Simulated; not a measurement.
In doubt: one-shot GW on d or f shells is unsure, so the values of those runs are not to be relied on.

Planning a GW calculation on FeS2 (Marcasite).

```
Fe S
1.0
     4.44460    0.00000    0.00000
     0.00000    5.42460    0.00000
     0.00000    0.00000    3.38640
Fe S
2 4
Direct
  0.00000 0.00000 0.00000
  0.50000 0.50000 0.50000
  0.20040 0.37870 0.00000
  0.79960 0.62130 0.00000
  0.70040 0.12130 0.50000
  0.29960 0.87870 0.50000
```

The cell and positions come from the Crystallography Open Database and are kept as given unless a step says otherwise. PAW set soft_2, made with PBE.

Runs so far (start PBE, default PAW files, 4×4×4 mesh). Times are wall times on 1 × NVIDIA H100 80GB HBM3 (shared by 6 runs) with 3 threads of AMD EPYC 7R13 (Zen 3), shared host. The host was busy with other work, so they are no guide to cost.

```csv
bands summed,cutoff (eV),gap on the mesh (eV),time
114,60,1.087,12 s
271,120,0.848,33 s
```

Q: What should the next rung give, with 552 bands and screening to 200 eV, and where is the limit?

The error falls about as one over the bands when the cutoff rises with them. A line through the two highest rungs given predicts 0.759 eV; the run gave 0.787 eV, close to it. The two highest rungs put the limit near 0.728 eV, the pair below near 0.674 eV; their difference is a rough measure of what is unsettled in bands and cutoff; the mesh is a separate error.

Gaps are over the mesh's points; an edge off the mesh would be missed. Limits: not at the basis limit; no spin polarisation; d states lean on the start; coarse k mesh.

[Paths, hosts, dates, memory and timing lines, banners, echoed tables and standing remarks are left out of the program output.]

[Logs are printed without paths, hosts, clocks, repeated set-up lines and the standing remarks that a program may print on its own settings, such as how far it seeks lower states.]

[Runs of the session that timed out or met a known fault of the program may be left out.]

[Cells called generated may have been cut or substituted from an entry of the Crystallography Open Database or the Materials Project.]

[Hosts, paths, dates, database ids (printed as entryN), source tags and the programs' standing remarks are cut or masked in the printed files.]
